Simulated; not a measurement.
## TiFe: parallel and opposed starts

Wanted: the moments of TiFe and the energy of each order that was tried.

Program: an electronic-structure code. Level of theory: LDA; plane-wave spin-polarised DFT, collinear, default PAW files, self-consistent single point. Results are calculated unless marked as measured.

## 1. The structure

It takes space group Pm-3m (No. 221, cubic). The conventional cell has a = 2.976 Å, b = 2.976 Å, c = 2.976 Å, α = 90.00°, β = 90.00°, γ = 90.00°. Nearest to Ti lie 8 Fe at 2.58 Å. Fe has 8 Ti at 2.58 Å nearest. Farther neighbours are not listed.

Coordinates:

```cif
data_structure
_symmetry_space_group_name_H-M 'Pm-3m'
_symmetry_Int_Tables_number 221
_cell_length_a 2.9760
_cell_length_b 2.9760
_cell_length_c 2.9760
_cell_angle_alpha 90.000
_cell_angle_beta 90.000
_cell_angle_gamma 90.000
_cell_volume 26.36
loop_
_atom_site_label
_atom_site_type_symbol
_atom_site_symmetry_multiplicity
_atom_site_Wyckoff_symbol
_atom_site_fract_x
_atom_site_fract_y
_atom_site_fract_z
_atom_site_occupancy
Ti1 Ti 1 b 0.50000 0.50000 0.50000 1
Fe1 Fe 1 a 0.00000 0.00000 0.00000 1
```

## 2. Start 1: ferro +

The first start has every moment pointing the same way.

input.yaml

```yaml
crystal:
  lattice:
    - [2.976, 0.0, 0.0]
    - [0.0, 2.976, 0.0]
    - [0.0, 0.0, 2.976]
  atoms:
    - { symbol: Ti, position: [0.5, 0.5, 0.5] }
    - { symbol: Fe, position: [0.0, 0.0, 0.0], spin: 2.8 }
magnetization:
  spin_polarized: true
kpoints:
  mp_grid: { grid: [16, 16, 16] }
hamiltonian:
  xc: lda
scf:
  occupations: { method: fermi_dirac, width: 0.05 }
checkpoint:
  write: ground.run
  compress: false
  write_wavefunctions: false
  write_every: 100000
```

Launch:

```sh
$ dft run input.yaml --threads 2 --pin off --max-ram 5120MiB --backend cpu --events-out ev --progress --plain --runs-dir out
```

Numbers of over 12 decimals in the logs are rounded to 6 here.

Log:

```text
Engine: dft, aarch64-unknown-linux-gnu
Pseudopotentials: kind: paw
Pseudopotential: Ti, paw, valence charge 12, recommended cutoff 420 eV (normal), Ti.paw
Pseudopotential: Fe, paw, valence charge 16, recommended cutoff 420 eV (normal), Fe.paw
Functional definition: SPW92
  exchange = slater_x
  correlation = pw_c
Crystal: 2 atoms, lattice volume = 26.357 Å³
Basis set: ecut = 420 eV, 485 PW (Γ)
Bands: 20, of which v1, the nominal top of the filled ones, is band 14 counted from 1 (13 counted from 0)
Symmetry: 48 space group operations
Space group: Pm-3m (ITA 221), of the structure as read, at distance tolerance 3.0e-5 Å
Magnetic group: BNS 221.92 (UNI 1594), of the structure as read, at distance tolerance 3.0e-5 Å
k-points: 165 of 4096
Non-local potential: Ti, projectors of the file, l = 0: 3, l = 1: 2, l = 2: 3, l = 3: 1
Non-local potential: Fe, projectors of the file, l = 0: 3, l = 1: 2, l = 2: 3, l = 3: 1
PAW form: soft (Blöchl's): semilocal exchange-correlation on the pseudo side does not see the compensation charge
PAW frozen core: Ti, regenerated for the run's functional, and the local potential with it (the file was generated under x = pbe(κ = 0.804, μ = 0.219515), c = pbe(β = 0.066725))
PAW frozen core: Fe, regenerated for the run's functional, and the local potential with it (the file was generated under x = pbe(κ = 0.804, μ = 0.219515), c = pbe(β = 0.066725))
PAW one-centre angular grid: Ti, 590 points (default); XC on 64 Gauss nodes
PAW one-centre angular grid: Fe, 590 points (default); XC on 64 Gauss nodes
Initial density: superposition of atomic densities (chi_scale 0.1, normalization cell)
Starting moments: Σ|m| = 2.8 μB on 1 of 2 sites
Initial wavefunctions: pseudopotential atomic-orbital guess
Functional: x = slater, c = lda
SCF iter   1: F=—  HF=-6872.716517 eV  |F-HF|=—  |Δ(HF+E_count)|=         —  Δρ=2.49e-1 (↑2.49e-1 ↓1.43e-1)  dr2=2.98e0  dr2_m=8.81e0  M=0.035 μB ∫|m|=0.281 μB  β_m=0.30  ethr=3.10e-3  ⟨swp⟩=3.7  Hψ=24814  notcnv=0
Mixer restart at iter 1: flushing history
preconditioner: auto → none  [metal: Δε(μ)=0.015 eV  Ē_g=5.139 eV  σ=0.050 eV  W_gap=0.08  n_scr=6 (ndim 8)  ℏωp=25.1 eV  f_vac=0.000  D(μ)=0.39/eV (n_scr^D=0)  sad-step TF]
SCF iter   2: F=—  HF=-6870.955455 eV  |F-HF|=—  |Δ(HF+E_count)|=    1.76e0  Δρ=1.42e-1 (↑1.42e-1 ↓1.34e-1)  dr2=7.62e-1  dr2_m=4.39e0  M=0.026 μB ∫|m|=0.276 μB  β_m=0.57  ethr=3.10e-3  ⟨swp⟩=2.2  Hψ=13023  notcnv=0  defer=110
SCF iter   3: F=—  HF=-6873.923947 eV  |F-HF|=—  |Δ(HF+E_count)|=    2.97e0  Δρ=1.85e-1 (↑1.85e-1 ↓1.33e-1)  dr2=2.64e1  dr2_m=2.12e-1  M=0.024 μB ∫|m|=0.244 μB  β_m=0.37  ethr=2.72e-3  ⟨swp⟩=3.7  Hψ=16854  notcnv=0  defer=106  recentre
SCF iter   4: F=—  HF=-6871.048062 eV  |F-HF|=—  |Δ(HF+E_count)|=    2.88e0  Δρ=2.71e-2 (↑1.10e-2 ↓2.71e-2)  dr2=2.16e-1  dr2_m=6.37e-2  M=0.010 μB ∫|m|=0.178 μB  β_m=0.37  ethr=2.72e-3  ⟨swp⟩=3.6  Hψ=17933  notcnv=0  defer=3
SCF iter   5: F=—  HF=-6871.152385 eV  |F-HF|=—  |Δ(HF+E_count)|=   1.04e-1  Δρ=8.50e-3 (↑4.28e-3 ↓8.50e-3)  dr2=3.85e-2  dr2_m=1.61e-3  M=0.005 μB ∫|m|=0.135 μB  β_m=0.68  ethr=7.72e-4  ⟨swp⟩=2.1  Hψ=10930  notcnv=0  defer=30
SCF iter   6: F=—  HF=-6871.207392 eV  |F-HF|=—  |Δ(HF+E_count)|=   5.50e-2  Δρ=4.61e-3 (↑2.68e-3 ↓4.61e-3)  dr2=1.26e-2  dr2_m=3.07e-4  M=0.003 μB ∫|m|=0.064 μB  β_m=0.84  ethr=1.38e-4  ⟨swp⟩=2.8  Hψ=11092  notcnv=0  defer=29
SCF iter   7: F=—  HF=-6871.207832 eV  |F-HF|=—  |Δ(HF+E_count)|=   4.40e-4  Δρ=1.57e-3 (↑1.57e-3 ↓1.15e-3)  dr2=1.07e-4  dr2_m=4.24e-4  M=0.001 μB ∫|m|=0.032 μB  β_m=0.92  ethr=4.50e-5  ⟨swp⟩=2.0  Hψ=10053  notcnv=0  defer=28
SCF iter   8: F=—  HF=-6871.207779 eV  |F-HF|=—  |Δ(HF+E_count)|=   5.34e-5  Δρ=8.51e-4 (↑8.51e-4 ↓9.19e-5)  dr2=2.30e-4  dr2_m=3.91e-5  M=0.001 μB ∫|m|=0.015 μB  β_m=0.96  ethr=3.83e-7  ⟨swp⟩=2.2  Hψ=10303  notcnv=0  defer=20
SCF iter   9: F=—  HF=-6871.207801 eV  |F-HF|=—  |Δ(HF+E_count)|=   2.15e-5  Δρ=1.76e-4 (↑1.76e-4 ↓7.43e-5)  dr2=6.10e-6  dr2_m=3.21e-6  M=0.000 μB ∫|m|=0.003 μB  β_m=0.98  ethr=3.83e-7  ⟨swp⟩=1.6  Hψ=7639  notcnv=0  defer=20
SCF iter  10: F=—  HF=-6871.207801 eV  |F-HF|=—  |Δ(HF+E_count)|=   3.46e-7  Δρ=5.01e-5 (↑5.01e-5 ↓4.35e-5)  dr2=2.16e-6  dr2_m=3.23e-9  M=0.000 μB ∫|m|=0.000 μB  β_m=0.84  ethr=2.18e-8  ⟨swp⟩=2.0  Hψ=9061  notcnv=0  defer=20
SCF iter  11: F=—  HF=-6871.207801 eV  |F-HF|=—  |Δ(HF+E_count)|=   5.71e-8  Δρ=8.74e-6 (↑8.74e-6 ↓6.23e-6)  dr2=7.52e-8  dr2_m=1.11e-9  M=0.000 μB ∫|m|=0.000 μB  β_m=0.92  ethr=7.72e-9  ⟨swp⟩=2.0  Hψ=8017  notcnv=0  defer=20
SCF iter  12: F=—  HF=-6871.207801 eV  |F-HF|=—  |Δ(HF+E_count)|=   2.48e-8  Δρ=3.08e-6 (↑2.67e-6 ↓3.08e-6)  dr2=8.78e-9  dr2_m=1.93e-11  M=-0.000 μB ∫|m|=0.000 μB  β_m=0.86  ethr=2.69e-10  ⟨swp⟩=2.0  Hψ=7936  notcnv=0  defer=20
SCF iter  13: F=-6871.207801 eV  HF=-6871.207801 eV  |F-HF|=7.33e-10  |Δ(HF+E_count)|=  3.17e-10  Δρ=8.30e-7 (↑7.80e-7 ↓8.30e-7)  dr2=7.60e-10  dr2_m=1.21e-12  M=0.000 μB ∫|m|=0.000 μB  ethr=3.14e-11  ⟨swp⟩=1.0  Hψ=16020  notcnv=0
SCF 1 converged in 13 iterations: F = -6871.207801 eV  dr2 = 7.60e-10
  greatest PAW one-centre occupation: 1.000 electrons in one spin orbital (limit 2), on the Fe atom at site 1 (counted from 0), in its partial waves of l = 1
WARN: the starting moments were not kept: the SCF closed with an absolute magnetisation of 3.0e-6 μB, where they sum to 2.8 μB in size (1 site). That is at most 0.1 of that sum. Measured as dr2_m measures the in/out step, that magnetisation stands 5.7e-12 eV from none, at or under the dr2_threshold of 1.0e-7 eV: it is no larger than a step whose dr2_m would equal this threshold. The system may hold no moment; this SC [...]
SCF converged after 13 iterations
Magnetization: 0.0000 μB (14.0000 up, 14.0000 down)
Absolute magnetization: 0.0000 μB (∫|ρ↑−ρ↓|, with the PAW one-centre terms)
Spin contamination: 0.0000 ħ² per cell (⟨S²⟩ above its minimum at these occupations)
Per-site moments (μB) at R_I (Å): [(-7.132958262798166e-7, 1.063133), (1.5150523145797449e-6, 1.063133)]
Free energy (F): -6871.207801 eV
Harris-Foulkes:  -6871.207801 eV  (|F-HF|=7.33e-10)
Internal energy: -6871.202852 eV  (E = F + TS)
E sigma→0 (E₀):  -6871.205327 eV
Entropy (-TS):   -0.004948 eV (-2.474 meV/atom)
Fermi energy:    16.643782 eV
--- Per-component energies (eV) ---
  E_band       = -357.120909
  E_kinetic    = 628.615818
  E_local      = -2970.237443  (includes V_loc(G=0)·N_el)
  E_nonlocal   = 229.401003
  E_hartree    = 1249.504342
  E_xc         = -215.541868
  E_vxc        = -275.509028  (∫ρ·V_xc dr)
  E_paw        = -2302.962873  (= ΣΔE_a)
  E_vpaw       = -468.399637  (= ΣTr[D̂ρ^β])
  E_aug_tail   = 0.000880  (compensation charges beyond the density's cutoff)
  E_ewald      = -3490.710198
  E_core_change = 0.727486  (= ΣΔE_core)
  E_smearing   = -0.004948  (= −TS)
  E_closure    = -0.000000  (closes the sum)
  Σ components = -6871.207801   (vs F -6871.207801, Δ=0.00e0)
```

Elapsed: 8 s, on 2 threads of Arm Neoverse V1, shared host; peak memory 0.55 GiB; 15 s of CPU time.

The site moment vanishes on all atoms.

The run ends non-magnetic by the rule used here (no moment over 0.15 μB; the largest is 0.000).

## 3. Run 2 (antiferro q=(0,0,1/2) +−)

Wavevectors q are in fractions of the reciprocal vectors of the first cell as typed.

Opposed moments come next; the k mesh has the same density, so that energies compare.

This order needs a doubled cell of 4 atoms.

input.yaml, the sections that differ from step 2:

```yaml
crystal:
  lattice:
    - [2.976, 0.0, 0.0]
    - [0.0, 2.976, 0.0]
    - [0.0, 0.0, 5.952]
  atoms:
    - { symbol: Ti, position: [0.5, 0.5, 0.25] }
    - { symbol: Ti, position: [0.5, 0.5, 0.75] }
    - { symbol: Fe, position: [0.0, 0.0, 0.0], spin: 2.8 }
    - { symbol: Fe, position: [0.0, 0.0, 0.5], spin: -2.8 }
kpoints:
  mp_grid: { grid: [16, 16, 8] }
# magnetization, hamiltonian, scf, checkpoint: as in step 2
```

Log:

```text
[...]
Crystal: 4 atoms, lattice volume = 52.714 Å³
Basis set: ecut = 420 eV, 983 PW (Γ)
Bands: 37, of which v1, the nominal top of the filled ones, is band 28 counted from 1 (27 counted from 0)
Symmetry: 16 space group operations
[...]
k-points: 225 of 2048
[...]
Starting moments: Σ|m| = 5.6 μB on 2 of 4 sites
Starting magnetic order: antiferromagnet; a translation exchanges its spin sublattices: spin-degenerate at every k-point
[...]
SCF iter   1: F=—  HF=-13744.832298 eV  |F-HF|=—  |Δ(HF+E_count)|=         —  Δρ=1.89e-1 (↑1.89e-1 ↓1.89e-1)  dr2=5.52e0  dr2_m=1.51e1  M=0.000 μB ∫|m|=0.826 μB  β_m=0.30  ethr=3.10e-3  ⟨swp⟩=3.6  Hψ=25693  notcnv=0  defer=1
[...]
spin=Collinear: Kerker preconditioning applied to the charge; magnetization (m = ρ↑ − ρ↓) channel mixes plain (no charge-response kernel on spin).
SCF iter   2: F=—  HF=-13741.640843 eV  |F-HF|=—  |Δ(HF+E_count)|=    3.19e0  Δρ=1.31e-1 (↑1.31e-1 ↓1.31e-1)  dr2=1.54e0  dr2_m=7.86e0  M=0.000 μB ∫|m|=0.712 μB  β_m=0.58  ethr=3.10e-3  ⟨swp⟩=2.3  Hψ=14517  notcnv=0  defer=289
[...]
SCF iter  15: F=-13742.415602 eV  HF=-13742.415602 eV  |F-HF|=1.15e-10  |Δ(HF+E_count)|=  2.91e-11  Δρ=2.40e-7 (↑2.40e-7 ↓2.40e-7)  dr2=1.24e-10  dr2_m=3.53e-12  M=0.000 μB ∫|m|=0.000 μB  ethr=1.00e-12  ⟨swp⟩=1.0  Hψ=17995  notcnv=0
SCF 1 converged in 15 iterations: F = -13742.415602 eV  dr2 = 1.24e-10
[...]
the search or the solves at the SCF's close seem to have found levels that the self-consistency loop had missed (the run counts 2). By its estimate they hold under 1e-12 electrons; where the run keeps them, the occupations were computed again with them
[...]
SCF converged after 15 iterations
Magnetization: 0.0000 μB (28.0000 up, 28.0000 down)
Absolute magnetization: 0.0000 μB (∫|ρ↑−ρ↓|, with the PAW one-centre terms)
[...]
Per-site moments (μB) at R_I (Å): [(0, 1.063133), (0, 1.063133), (-2.9401259088093696e-6, 1.063133), (2.9401259088093696e-6, 1.063133)]
Free energy (F): -13742.415602 eV
[...]
Internal energy: -13742.405705 eV  (E = F + TS)
E sigma→0 (E₀):  -13742.410653 eV
Entropy (-TS):   -0.009897 eV (-2.474 meV/atom)
Fermi energy:    16.643786 eV
[...]
--- Band table (eV; the first three rows and the last of 450) ---
  k-point 0 ↑: bands = [... 24 lower, 15.7144, 15.7144, 15.7144, 16.0225, 16.2673, 17.4549, 17.5240, 17.5240, ... 5 higher]
  k-point 1 ↑: bands = [... 24 lower, 15.7087, 15.7087, 15.7320, 16.1615, 16.2416, 17.5576, 17.5955, 17.5955, ... 5 higher]
  k-point 2 ↑: bands = [... 24 lower, 15.6937, 15.6937, 15.7834, 16.1710, 16.4745, 17.6923, 17.7851, 17.8003, ... 5 higher]
  k-point 224 ↓: bands = [... 24 lower, 15.9822, 15.9822, 15.9822, 15.9822, 16.6826, 16.6826, 17.0413, 17.0413, ... 5 higher]
```

It took 68 s on 2 threads; peak memory 1.2 GiB; 2.2 min of CPU time.

The site moment vanishes on all atoms.

The run ends non-magnetic by the rule used here (no moment over 0.15 μB; the largest is 0.000).

## 4. Outcome

```yaml
lowest_state_found: non-magnetic
starts_that_kept_a_moment: 0 of 2
```

**Reading.** None of the 2 starts keeps a moment, so these runs find no magnetism at this level; orders in larger cells may still exist. The runs' energies spread over under 0.001 meV an atom.

Caveats: Only free energies at a smearing of 0.05 eV are compared; with states at the Fermi level the differences shift at zero width. Only 1 distinct end states were reached, which is no proof of the ground state: further patterns and wavevectors are not in the ranking. The cell is a database entry; whether it is the phase that this substance takes at low temperature was not checked, so the results belong to this structure alone.

[Logs and program files are shortened in this print: banners, set-up blocks, solver, clock and traceback lines can be left out without a mark of their own.]

[Logs are printed without paths, hosts, clocks, repeated set-up lines and the standing remarks that a program may print on its own settings, such as how far it seeks lower states.]

[Hosts, paths, dates, database ids (printed as entryN), source tags and the programs' standing remarks are cut or masked in the printed files.]

[Where a cell is said to come from a database of computed structures, the database is the Materials Project.]
